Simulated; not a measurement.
**Bands by layer and vacuum level of the (110) face of bcc K (4-atom slab)**

Aim: the bands that angle-resolved photoemission would see on the (110) face of bcc K (4-atom slab), and the vacuum level.

Method: DFT, PBEsol, plane-wave PAW, default files, scalar-relativistic.

### 1. The starting structure

The cell holds 4 atoms: 4 K. Cell: a = 4.525 Å, b = 7.389 Å, c = 24.084 Å, α = 90.0°, β = 90.0°, γ = 144.7°. It derives from K. How the cell was made: stoichiometric; both faces alike. Regions: L1, 1 atom (1 K); L2, 1 atom (1 K); L3, 1 atom (1 K); rest, 1 atom (1 K). Vacuum lies along c.

### 2. Relaxation

The cut or typed positions aren't at rest, and spectra shift with geometry, so the relaxation comes first. 2 atoms are held to stand for the bulk.

Contents of input.yaml:

```yaml
crystal:
  lattice:
    - [4.5249827348, 0.0, 0.0]
    - [-6.033310313, 4.2661946353, 0.0]
    - [0.0, 0.0, 24.0838987951]
  atoms:
    - { symbol: K, position: [1.0, 1.0, 0.730110143] }
    - { symbol: K, position: [1.0, 0.5, 0.576703381] }
    - { symbol: K, position: [1.0, 1.0, 0.423296619] }
    - { symbol: K, position: [1.0, 0.5, 0.269889857] }
kpoints:
  mp_grid: { grid: [12, 12, 1] }
scf:
  occupations: { method: fermi_dirac, width: 0.05 }
  n_extra_bands: 8
hamiltonian:
  xc: pbesol
  pseudopotentials: { kind: paw }
output:
  forces: true
  write_potential: true
  volumetric_format: []
relax:
  f_tol: 0.03
  max_steps: 45
  constraints: [{ sites: [1, 2] }]
```

On the command line:

```bash
$ dft run input.yaml --threads 4 --pin off --max-ram 10240MiB --backend cpu --events-out ev --progress --plain --runs-dir out
```

Numbers of over 12 decimals in the logs are rounded to 6 here.

What it wrote:

```text
scf.n_extra_bands = 8 over 18 filled bands (N_el = 36.0): the run solves 26 bands
Engine: dft, x86_64-unknown-linux-gnu
Pseudopotentials: kind: paw
Pseudopotential: K, paw, valence charge 9, recommended cutoff 420 eV (normal), K.paw
Functional definition: PBEsol
  exchange = pbesol_x
  correlation = pbesol_c
Crystal: 4 atoms, lattice volume = 464.927 Å³
Basis set: ecut = 420 eV, 9121 PW (Γ), exchange–correlation on 64×100×324 points (8 copies of the dense FFT grid, shifted against one another)
Bands: 26, of which v1, the nominal top of the filled ones, is band 18 counted from 1 (17 counted from 0)
Symmetry: 8 space group operations
Space group: Cmme (ITA 67), of the structure as read, at distance tolerance 7.7e-5 Å
k-points: 43 of 144
Non-local potential: K, projectors of the file, l = 0: 3, l = 1: 2, l = 2: 2
PAW form: soft (Blöchl's): semilocal exchange-correlation on the pseudo side does not see the compensation charge
PAW frozen core: K, regenerated for the run's functional, and the local potential with it (the file was generated under x = pbe(κ = 0.804, μ = 0.219515), c = pbe(β = 0.066725))
PAW one-centre angular grid: K, 110 points (default); XC on 64 Gauss nodes
Initial density: superposition of atomic densities (neutral atoms: chi_scale 0, normalization atom), corrected by the library's trained network
Initial wavefunctions: pseudopotential atomic-orbital guess
Functional: x = pbesol(κ = 0.804, μ = 0.123457), c = pbesol(β = 0.046)
SCF iter   1: F=—  HF=-6063.844460 eV  |F-HF|=—  |Δ(HF+E_count)|=         —  Δρ=1.17e-3  dr2=1.65e-1  ethr=1.77e-3  ⟨swp⟩=8.7  Hψ=6307  notcnv=0  defer=5
preconditioner: auto → LDOS  [metal: Δε(μ)=0.015 eV  Ē_g=2.411 eV  σ=0.050 eV  W_gap=0.08  n_scr=50 (ndim 8)  ℏωp=3.4 eV  f_vac=0.344  D(μ)=3.34/eV (n_scr^D=8)  β→1.0]
SCF iter   2: F=—  HF=-6063.833774 eV  |F-HF|=—  |Δ(HF+E_count)|=   1.07e-2  Δρ=4.49e-4  dr2=2.30e-3  ethr=4.57e-4  ⟨swp⟩=2.2  Hψ=1629  notcnv=0  defer=28
SCF iter   3: F=—  HF=-6063.833660 eV  |F-HF|=—  |Δ(HF+E_count)|=   1.13e-4  Δρ=3.51e-4  dr2=6.45e-4  ethr=6.39e-6  ⟨swp⟩=2.0  Hψ=1773  notcnv=0  defer=31
SCF iter   4: F=—  HF=-6063.833500 eV  |F-HF|=—  |Δ(HF+E_count)|=   1.61e-4  Δρ=5.89e-5  dr2=4.02e-5  ethr=1.79e-6  ⟨swp⟩=2.0  Hψ=1752  notcnv=0  defer=31
iter 5 did not close the SCF: its close was put off for the readings that it lacked (scf_convergence_deferred on its scf_iter line)
SCF iter   5: F=-6063.833497 eV  HF=-6063.833502 eV  |F-HF|=4.65e-6  |Δ(HF+E_count)|=   2.26e-6  Δρ=3.87e-5  dr2=9.49e-6  ethr=1.12e-7  ⟨swp⟩=2.0  Hψ=1680  notcnv=0  defer=31
SCF iter   6: F=-6063.833501 eV  HF=-6063.833501 eV  |F-HF|=3.17e-8  |Δ(HF+E_count)|=   8.82e-7  Δρ=3.93e-6  dr2=2.32e-7  ethr=2.64e-8  ⟨swp⟩=8.5  Hψ=7713  notcnv=0
SCF 1 converged in 6 iterations: F = -6063.833501 eV  dr2 = 2.32e-7
  greatest PAW one-centre occupation: 0.987 electrons in one spin orbital (limit 2), on the K atom at site 3 (counted from 0), in its partial waves of l = 0
relax step   1: F+E_penalty+E_count = -6063.83350109 eV  Δ(F+E_penalty+E_count) = +0.000e0 eV  max|allowed force component| = 1.292e-2 eV/Å  Δτ_max = 0.0000 Å  (6 SCF iters, dr2 threshold 2.25e-5 eV, accepted)
Initial density: handed on by an earlier stage of this run
Initial wavefunctions: those handed on with the density
iter 1 solved again at ethr=6.45e-10 eV; its pass at ethr=3.10e-3 eV (dr2=2.32e-7 eV) is discarded
SCF iter   1: F=—  HF=-6063.833480 eV  |F-HF|=—  |Δ(HF+E_count)|=         —  Δρ=3.94e-6  dr2=2.32e-7  ethr=6.45e-10  ⟨swp⟩=1.0  Hψ=3273  notcnv=0  defer=28
preconditioner: auto → LDOS  [metal: Δε(μ)=0.072 eV  Ē_g=2.391 eV  σ=0.050 eV  W_gap=0.34  n_scr=50 (ndim 8)  ℏωp=3.4 eV  f_vac=0.352  D(μ)=3.28/eV (n_scr^D=8)  β→1.0]
SCF iter   2: F=-6063.833501 eV  HF=-6063.833501 eV  |F-HF|=6.92e-9  |Δ(HF+E_count)|=   2.16e-5  Δρ=1.84e-6  dr2=6.32e-8  ethr=2.78e-10  ⟨swp⟩=6.3  Hψ=6335  notcnv=0
SCF 2 converged in 2 iterations: F = -6063.833501 eV  dr2 = 6.32e-8
relax step   2: F+E_penalty+E_count = -6063.83350111 eV  Δ(F+E_penalty+E_count) = -2.012e-8 eV  max|allowed force component| = 1.291e-2 eV/Å  Δτ_max = 0.0000 Å  (2 SCF iters, accepted)
NSCF: frozen V_eff on 43 k-points
the band table was solved once a step of the walk had ended and its energy, with any forces and stress, was formed, with the checks that follow a solve (6934 applications of the Hamiltonian). They found nothing against the state; the energy, forces and stress were not computed again (output.eigenvalues in the input reference)
WARN: The output density's exchange-correlation potential varies sharply where the density is thin. Do not read a vacuum level from v_tot or v_xc, or from such a field of the output density. On a cell that repeats whose density bears no net charge and no dipole along the vacuum's axis use v_es (v_loc + v_h of the components); under efield.dipole_correction with no amplitude use v_es + v_field, which holds any externa [...]
SCF converged after 2 iterations
Free energy (F): -6063.833501 eV
Harris-Foulkes:  -6063.833501 eV  (|F-HF|=6.92e-9)
Internal energy: -6063.806340 eV  (E = F + TS)
E sigma→0 (E₀):  -6063.819921 eV
Entropy (-TS):   -0.027161 eV (-6.790 meV/atom)
Fermi energy:    0.261228 eV
--- Per-component energies (eV) ---
  E_band       = -624.828219
  E_kinetic    = 1007.335205
  E_local      = -6939.248037  (includes V_loc(G=0)·N_el)
  E_nonlocal   = 55.330955
  E_hartree    = 3007.775823
  E_xc         = -527.478125
  E_vxc        = -646.132962  (∫ρ·V_xc dr)
  E_paw        = -3047.245266  (= ΣΔE_a)
  E_vpaw       = -117.661170  (= ΣTr[D̂ρ^β])
  E_aug_tail   = -0.000013  (compensation charges beyond the density's cutoff)
  E_ewald      = 379.291579
  E_core_change = 0.431541  (= ΣΔE_core)
  E_smearing   = -0.027161  (= −TS)
  E_closure    = -0.000000  (closes the sum)
  Σ components = -6063.833501   (vs F -6063.833501, Δ=0.00e0)
--- Forces (eV/Å), atoms counted from 1 ---
  atom   1  K      0.00000000    -0.00000000    -0.01291325
  atom   2  K     -0.00000000    -0.00000000     0.00884454
  atom   3  K      0.00000000     0.00000000    -0.00884454
  atom   4  K     -0.00000000     0.00000000     0.01291325
  max |Σ_I F_I| component: 1.73e-18 eV/Å
--- Band table (eV; the first three rows and the last of 43) ---
  k-point 0: bands = [... 14 lower, -15.2068, -15.2067, -1.8021, -1.4284, -0.8036, -0.0135, 0.8936, 1.5633, ... 4 higher]
  k-point 1: bands = [... 14 lower, -15.2087, -15.2085, -1.7361, -1.3637, -0.7405, 0.0481, 0.9342, 1.6140, ... 4 higher]
  k-point 2: bands = [... 14 lower, -15.2123, -15.2102, -1.5404, -1.1722, -0.5541, 0.2293, 1.0554, 1.7594, ... 4 higher]
  k-point 42: bands = [... 14 lower, -15.2401, -15.2153, 0.8479, 1.0335, 1.2144, 1.2262, 1.5866, 1.6895, ... 4 higher]
--- Relaxed structure (2 steps of the walk, 2 accepted, 0 SCFs on fresh bases) ---
  F+E_penalty+E_count = -6063.83350111 eV   max|allowed force component| = 1.291e-2 eV/Å
  atoms:
    - { symbol: K, position: [1.0, 1.0, 0.730110143] }
    - { symbol: K, position: [1.0, 0.500000, 0.576703381] }
    - { symbol: K, position: [1.0, 1.0, 0.423297] }
    - { symbol: K, position: [1.0, 0.500000, 0.269889857] }
```

Elapsed: 13 s, on 4 threads of Intel Xeon Platinum 8488C (Sapphire Rapids), shared host; peak memory 1 GiB.

Hardly anything moved in the relaxation; the energy changed by under 0.2 meV an atom.

Numbers from this step:

| Property | Result |
| --- | --- |
| free energy | -6063.8335 eV |
| energy at zero smearing | -6063.8199 eV |
| smearing term TS | 0.02716 eV |
| Fermi energy | 0.2612 eV |
| symmetry operations | 8 |
| work function, upper face | 2.423 eV |
| work function, lower face | 2.423 eV |

### 3. Layer-resolved bands, DOS and potential

The main run: bands along the zone's path, each state's share in the top and middle regions, the DOS and the planar potential.

Contents of input.yaml:

```yaml
crystal:
  lattice:
    - [4.5249827348, 0.0, 0.0]
    - [-6.033310313, 4.2661946354, 0.0]
    - [0.0, 0.0, 24.0838987951]
  atoms:
    - { symbol: K, position: [1.0, 1.0, 0.730110143] }
    - { symbol: K, position: [1.0, 0.5, 0.576703381] }
    - { symbol: K, position: [1.0, 1.0, 0.423296619] }
    - { symbol: K, position: [1.0, 0.5, 0.269889857] }
kpoints:
  mp_grid: { grid: [14, 14, 1] }
scf:
  occupations: { method: fermi_dirac, width: 0.05 }
  n_extra_bands: 16
hamiltonian:
  xc: pbesol
  pseudopotentials: { kind: paw }
output:
  forces: true
  write_potential: true
  volumetric_format: []
  efg: { contact_densities: true }
  dos:
    projected: true
    de: 0.05
    e_range: [-30, 12]
    method: { smearing: { sigma: 0.15, scheme: gaussian } }
  eigenstates:
    kpoints:
      - [0.5, 0.0, 0.0]
      - [0.45833333, 0.0, 0.0]
      - [0.41666667, 0.0, 0.0]
      - [0.375, 0.0, 0.0]
      - [0.33333333, 0.0, 0.0]
      - [0.29166667, 0.0, 0.0]
      # [... 32 more points ...]
      - [0.05, 0.05, 0.0]
      - [0.025, 0.025, 0.0]
    e_range: [-8.0, 4.0]
    unfold:
      supercell_matrix: [[1, 0, 0], [0, 1, 0], [0, 0, 1]]
      layers:
        axis: 3
        edges: [0.103804, 0.346593, 0.423297, 0.576703, 0.653407, 0.896196]
```

What it wrote:

```text
[...]
Crystal: 4 atoms, lattice volume = 464.927 Å³
Basis set: ecut = 420 eV, 9121 PW (Γ), exchange–correlation on 64×100×324 points (8 copies of the dense FFT grid, shifted against one another)
Bands: 34, of which v1, the nominal top of the filled ones, is band 18 counted from 1 (17 counted from 0)
Symmetry: 8 space group operations
[...]
k-points: 57 of 196
[...]
SCF iter   1: F=—  HF=-6063.844280 eV  |F-HF|=—  |Δ(HF+E_count)|=         —  Δρ=1.17e-3  dr2=1.62e-1  ethr=1.77e-3  ⟨swp⟩=8.1  Hψ=11192  notcnv=0  defer=132
[...]
SCF iter   7: F=-6063.833395 eV  HF=-6063.833395 eV  |F-HF|=5.28e-9  |Δ(HF+E_count)|=   3.48e-8  Δρ=1.25e-6  dr2=1.78e-8  ethr=2.78e-10  ⟨swp⟩=19.5  Hψ=15121  notcnv=0
SCF 1 converged in 7 iterations: F = -6063.833395 eV  dr2 = 1.78e-8
[...]
NSCF: frozen V_eff on 40 k-points
[...]
SCF converged after 7 iterations
Free energy (F): -6063.833395 eV
[...]
Internal energy: -6063.806317 eV  (E = F + TS)
E sigma→0 (E₀):  -6063.819856 eV
Entropy (-TS):   -0.027078 eV (-6.769 meV/atom)
Fermi energy:    0.266778 eV
[...]
--- Forces (eV/Å), atoms counted from 1 ---
  atom   1  K     -0.00000000     0.00000000    -0.01365674
  atom   2  K      0.00000000    -0.00000000     0.00962111
  atom   3  K     -0.00000000     0.00000000    -0.00962111
  atom   4  K      0.00000000    -0.00000000     0.01365674
  max |Σ_I F_I| component: 1.73e-18 eV/Å
--- PAW observables at the nuclei: V_zz in 10²¹ V/m², potentials from the cell's mean, atoms counted from 1 ---
  atom   1  K  V_zz =    +0.597258   η = 0.2147   by run symmetry: allowed
            electrostatic potential = -2056.385239 V   contact ρ = 34669.807757 e/Å³
  atom   2  K  V_zz =    -0.111910   η = 0.1666   by run symmetry: allowed
            electrostatic potential = -2056.615943 V   contact ρ = 34669.449616 e/Å³
  atom   3  K  V_zz =    -0.111910   η = 0.1666   by run symmetry: allowed
            electrostatic potential = -2056.615943 V   contact ρ = 34669.449616 e/Å³
  atom   4  K  V_zz =    +0.597258   η = 0.2147   by run symmetry: allowed
            electrostatic potential = -2056.385239 V   contact ρ = 34669.807757 e/Å³
--- Band table (eV; the first three rows and the last of 57) ---
  k-point 0: bands = [... 14 lower, -15.2059, -15.2059, -1.8013, -1.4275, -0.8034, -0.0131, 0.8937, 1.5635, ... 12 higher]
  k-point 1: bands = [... 14 lower, -15.2074, -15.2072, -1.7528, -1.3799, -0.7570, 0.0322, 0.9236, 1.6007, ... 12 higher]
  k-point 2: bands = [... 14 lower, -15.2106, -15.2090, -1.6085, -1.2386, -0.6194, 0.1661, 1.0128, 1.7095, ... 12 higher]
  k-point 56: bands = [... 14 lower, -15.2392, -15.2145, 0.8487, 1.0342, 1.2153, 1.2273, 1.5870, 1.6900, ... 12 higher]
```

Wall time 22 s (4 threads); peak memory 1.3 GiB.

In the SCF lines HF is the Harris–Foulkes energy and dr2 the Hartree energy of the density residual, in eV; the loop may stop once dr2 is under the threshold and the program's other checks hold. Hψ counts applications of the Hamiltonian.

Numbers from this step:

- free energy: -6063.8334 eV
- smearing term TS: 0.02708 eV
- Fermi energy: 0.2668 eV
- zero of energy: Fermi level
- share of occupied states in no projected shell: 0.0047 of the occupied states in the window
- DOS at the Fermi level: 3.326 states/eV/cell
- work function, upper face: 2.417 eV
- work function, lower face: 2.417 eV

A(k,E), total over k along the path and E. Zero: Fermi level.

Ten even steps from '0' (0.01 eV⁻¹) to '9' (6.31 eV⁻¹), each cell a mean:
```
863577767766777778854777667667
367555322555346764466554224564
577774222454543557666652222545
666842222245555433765532222355
799422121235555323456321221255
533221222124553112354212221235
001322111223642222333222112225
000222121123123333201221211231
000022222231001221000222222220
000013222310000000000022223200
000001232100000000000002332000
000000000000000000000000000000
000000000000000000000000000000
000000000000000000000000000000
000000000000000000000000000000
000000000000000000000000000000
000000000000000000000000000000
000000000000000000000000000000
000000000000000000000000000000
000000000000000000000000000000
000000000000000000000000000000
000000000000000000000000000000
```
Columns: k along the path (Å⁻¹) from 0 to 4.53 (not evenly spaced); rows upwards: E (eV) from -7.7 to 3.28.

A(k,E), top over k along the path and E. Zero: Fermi level.

Ten even steps from '0' (0.00 eV⁻¹) to '9' (1.75 eV⁻¹), each cell a mean:
```
874566656666777667954657556557
369655212455245664477553123553
788763111354554556666542112545
666742222245666433766532222356
788322222235555333355322222255
323221222123552222354222222225
000322111223432222322222112224
000122111222012333101321111221
000022222220000110000222222310
000002222210000000000023223100
000000222000000000000001221000
000000000000000000000000000000
000000000000000000000000000000
000000000000000000000000000000
000000000000000000000000000000
000000000000000000000000000000
000000000000000000000000000000
000000000000000000000000000000
000000000000000000000000000000
000000000000000000000000000000
000000000000000000000000000000
000000000000000000000000000000
```
Columns: k along the path (Å⁻¹) from 0 to 4.53 (not evenly spaced); rows upwards: E (eV) from -7.7 to 3.28.

A(k,E), middle over k along the path and E. Zero: Fermi level.

Values in eV⁻¹, 12 rows by 16 columns, each cell a mean:
```
0.73 0.51 0.83 0.71 0.68 0.76 0.77 0.84 0.96 0.91 0.70 0.76 0.78 0.60 0.79 0.76
0.69 1.03 0.82 0.23 0.21 0.65 0.54 0.59 0.74 0.90 0.83 0.80 0.31 0.18 0.54 0.58
1.31 1.10 0.32 0.25 0.25 0.40 0.74 0.71 0.34 0.41 0.89 0.47 0.25 0.26 0.29 0.71
0.24 0.35 0.33 0.20 0.20 0.31 0.75 0.58 0.38 0.43 0.56 0.37 0.21 0.20 0.26 0.62
0.03 0.08 0.38 0.33 0.33 0.39 0.16 0.26 0.40 0.29 0.08 0.36 0.34 0.33 0.37 0.26
0.02 0.02 0.17 0.39 0.39 0.20 0.02 0.03 0.04 0.03 0.02 0.11 0.39 0.39 0.30 0.03
0.01 0.01 0.02 0.07 0.07 0.02 0.01 0.01 0.01 0.01 0.01 0.02 0.05 0.08 0.03 0.01
0.01 0.01 0.01 0.01 0.01 0.01 0.01 0.01 0.01 0.01 0.01 0.01 0.01 0.01 0.01 0.01
0.00 0.00 0.01 0.01 0.01 0.01 0.00 0.00 0.00 0.00 0.00 0.01 0.01 0.01 0.01 0.00
0.00 0.00 0.00 0.00 0.00 0.00 0.00 0.00 0.00 0.00 0.00 0.00 0.00 0.00 0.00 0.00
0.00 0.00 0.00 0.00 0.00 0.00 0.00 0.00 0.00 0.00 0.00 0.00 0.00 0.00 0.00 0.00
0.00 0.00 0.00 0.00 0.00 0.00 0.00 0.00 0.00 0.00 0.00 0.00 0.00 0.00 0.00 0.00
```
Columns: k along the path (Å⁻¹) from 0 to 4.53 (not evenly spaced); rows upwards: E (eV) from -7.7 to 3.28.

Peaks of A(k,E) at the labelled points: for each region the eleven nearest the zero at most, each over 6 % of that point's highest, and the highest may be left out; weight and spread sum the levels within three half widths or 0.3 eV, so near peaks share levels. Peaks of the spectral function, the first 40 of 86 rows:

| point | weight on | E (eV) | A (1/eV) | weight near the peak | rms spread of levels (eV) |
| --- | --- | --- | --- | --- | --- |
| (½,0) | total | 0.94 | 6.133 | 5 | 0.245 |
| (½,0) | total | 1.38 | 5.25 | 5 | 0.273 |
| (½,0) | total | 2.02 | 4.824 | 3 | 0.182 |
| (½,0) | total | 3.26 | 8.709 | 7 | 0.159 |
| (½,0) | top | 0.96 | 1.686 | 1.123 | 0.217 |
| (½,0) | top | 1.4 | 1.419 | 0.999 | 0.243 |
| (½,0) | top | 2.04 | 1.84 | 0.989 | 0.144 |
| (½,0) | top | 3.24 | 2.289 | 1.795 | 0.163 |
| (½,0) | middle | 0.74 | 1.421 | 0.911 | 0.128 |
| (½,0) | middle | 1.36 | 1.623 | 1.148 | 0.206 |
| Γ | total | -2.06 | 2.507 | 2 | 0.187 |
| Γ | total | -1.7 | 2.586 | 2 | 0.187 |
| Γ | total | -1.08 | 2.396 | 1 | 0 |
| Γ | total | -0.28 | 2.34 | 1 | 0 |
| Γ | total | 0.62 | 2.374 | 1 | 0 |
| Γ | total | 1.3 | 2.478 | 1 | 0 |
| Γ | total | 1.84 | 2.469 | 1 | 0 |
| Γ | total | 2.9 | 4.543 | 3 | 0.167 |
| Γ | total | 3.26 | 3.963 | 4 | 0.228 |
| Γ | top | -2.04 | 0.45 | 0.491 | 0.172 |
| Γ | top | -1.7 | 0.817 | 0.491 | 0.172 |
| Γ | top | -1.08 | 0.759 | 0.322 | 0 |
| Γ | top | -0.28 | 0.601 | 0.253 | 0 |
| Γ | top | 0.62 | 0.73 | 0.311 | 0 |
| Γ | top | 1.3 | 0.79 | 0.332 | 0 |
| Γ | top | 1.84 | 0.494 | 0.186 | 0 |
| Γ | top | 2.9 | 0.987 | 0.605 | 0.161 |
| Γ | middle | -2.06 | 0.848 | 0.432 | 0.118 |
| Γ | middle | -1.08 | 0.703 | 0.312 | 0 |
| Γ | middle | -0.28 | 0.404 | 0.169 | 0 |
| Γ | middle | 0.62 | 0.374 | 0.156 | 0 |
| Γ | middle | 1.3 | 0.39 | 0.159 | 0 |
| Γ | middle | 1.84 | 0.286 | 0.107 | 0 |
| Γ | middle | 2.94 | 0.763 | 0.619 | 0.165 |
| Γ | middle | 3.22 | 0.906 | 0.694 | 0.187 |
| (0,½) | total | 0.08 | 5.308 | 4 | 0.152 |
| (0,½) | total | 0.36 | 5.485 | 4 | 0.152 |
| (0,½) | total | 0.94 | 4.967 | 2 | 0 |
| (0,½) | total | 1.62 | 5.015 | 2 | 0 |
| (0,½) | total | 2.08 | 4.972 | 2 | 0 |

The DOS has structure finer than the step of the table below, so its rows give means over 1 eV, whole bins alone (the curve runs from -17.7 to 3.67 eV). Peaks (eV: height): total -15.6: 52.7, 3.2: 10.7; K 4s -0.1: 3.18; K 4p* 3.2: 10.4; K 3p -15.6: 52.6.

* holds the states left over by the projection beside any projected weight of its own. DOS against E, zero at the Fermi level; means over each step; values in states/eV/cell:

| E (eV) | total | K 4s | K 4p* | K 3p |
| --- | --- | --- | --- | --- |
| -17 | 0 | 0 | 0 | 0 |
| -16 | 17.6 | 0.0317 | 0 | 17.6 |
| -15 | 6.36 | 0.0113 | 0 | 6.34 |
| -14 | 0 | 0 | 0 | 0 |
| -13 | 0 | 0 | 0 | 0 |
| -12 | 0 | 0 | 0 | 0 |
| -11 | 0 | 0 | 0 | 0 |
| -10 | 0 | 0 | 0 | 0 |
| -9 | 0 | 0 | 0 | 0 |
| -8 | 0 | 0 | 0 | 0 |
| -7 | 0 | 0 | 0 | 0 |
| -6 | 0 | 0 | 0 | 0 |
| -5 | 0 | 0 | 0 | 0 |
| -4 | 0 | 0 | 0 | 0 |
| -3 | 0 | 5.6e-6 | 0 | 0 |
| -2 | 0.550 | 0.543 | 0.00700 | 0 |
| -1 | 1.98 | 1.93 | 0.0541 | 0 |
| 0 | 3.22 | 2.81 | 0.409 | 0 |
| 1 | 5.34 | 1.53 | 3.81 | 0 |
| 2 | 6.80 | 0.383 | 6.42 | 0 |
| 3 | 8.87 | 0.250 | 8.62 | 0 |

Sums over each group's atoms; a table of it gives point samples, which can step over narrow peaks. The DOS of the group by E, zero at the Fermi level; 7 of 8 lines; values in states/eV:

| E (eV) | layer 1: K 4s | other layers: K 4s | layer 2: K 4s | layer 3: K 4s | layer 1: K 3p | layer 2: K 3p | layer 3: K 3p |
| --- | --- | --- | --- | --- | --- | --- | --- |
| -17 | 0 | 0 | 0 | 0 | 0 | 0 | 0 |
| -16 | 0.00370 | 0.00370 | 0.00270 | 0.00270 | 0.291 | 9.5e-4 | 9.5e-4 |
| -15 | 8.0e-6 | 8.0e-6 | 2.0e-5 | 2.0e-5 | 7.7e-5 | 0.0342 | 0.0342 |
| -14 | 0 | 0 | 0 | 0 | 0 | 0 | 0 |
| -13 | 0 | 0 | 0 | 0 | 0 | 0 | 0 |
| -12 | 0 | 0 | 0 | 0 | 0 | 0 | 0 |
| -11 | 0 | 0 | 0 | 0 | 0 | 0 | 0 |
| -10 | 0 | 0 | 0 | 0 | 0 | 0 | 0 |
| -9 | 0 | 0 | 0 | 0 | 0 | 0 | 0 |
| -8 | 0 | 0 | 0 | 0 | 0 | 0 | 0 |
| -7 | 0 | 0 | 0 | 0 | 0 | 0 | 0 |
| -6 | 0 | 0 | 0 | 0 | 0 | 0 | 0 |
| -5 | 0 | 0 | 0 | 0 | 0 | 0 | 0 |
| -4 | 0 | 0 | 0 | 0 | 0 | 0 | 0 |
| -3 | 0 | 0 | 0 | 0 | 0 | 0 | 0 |
| -2 | 0.0687 | 0.0687 | 0.169 | 0.169 | 0 | 0 | 0 |
| -1 | 0.526 | 0.526 | 0.461 | 0.461 | 0 | 0 | 0 |
| 0 | 0.726 | 0.726 | 0.775 | 0.775 | 0 | 0 | 0 |
| 1 | 0.350 | 0.350 | 0.358 | 0.358 | 0 | 0 | 0 |
| 2 | 0.109 | 0.109 | 0.0901 | 0.0901 | 0 | 0 | 0 |
| 3 | 0.0757 | 0.0757 | 0.0576 | 0.0576 | 0 | 0 | 0 |

[end of part 1 of 2]

[Logs are printed without paths, hosts, clocks, repeated set-up lines and the standing remarks that a program may print on its own settings, such as how far it seeks lower states.]

[Hosts, paths, dates, database ids (printed as entryN), source tags and the programs' standing remarks are cut or masked in the printed files.]

[Maps of the electrostatic potential energy from the program leave out the sawtooth potential of an applied field or a dipole correction, so their vacuum need not be flat; work functions include it.]
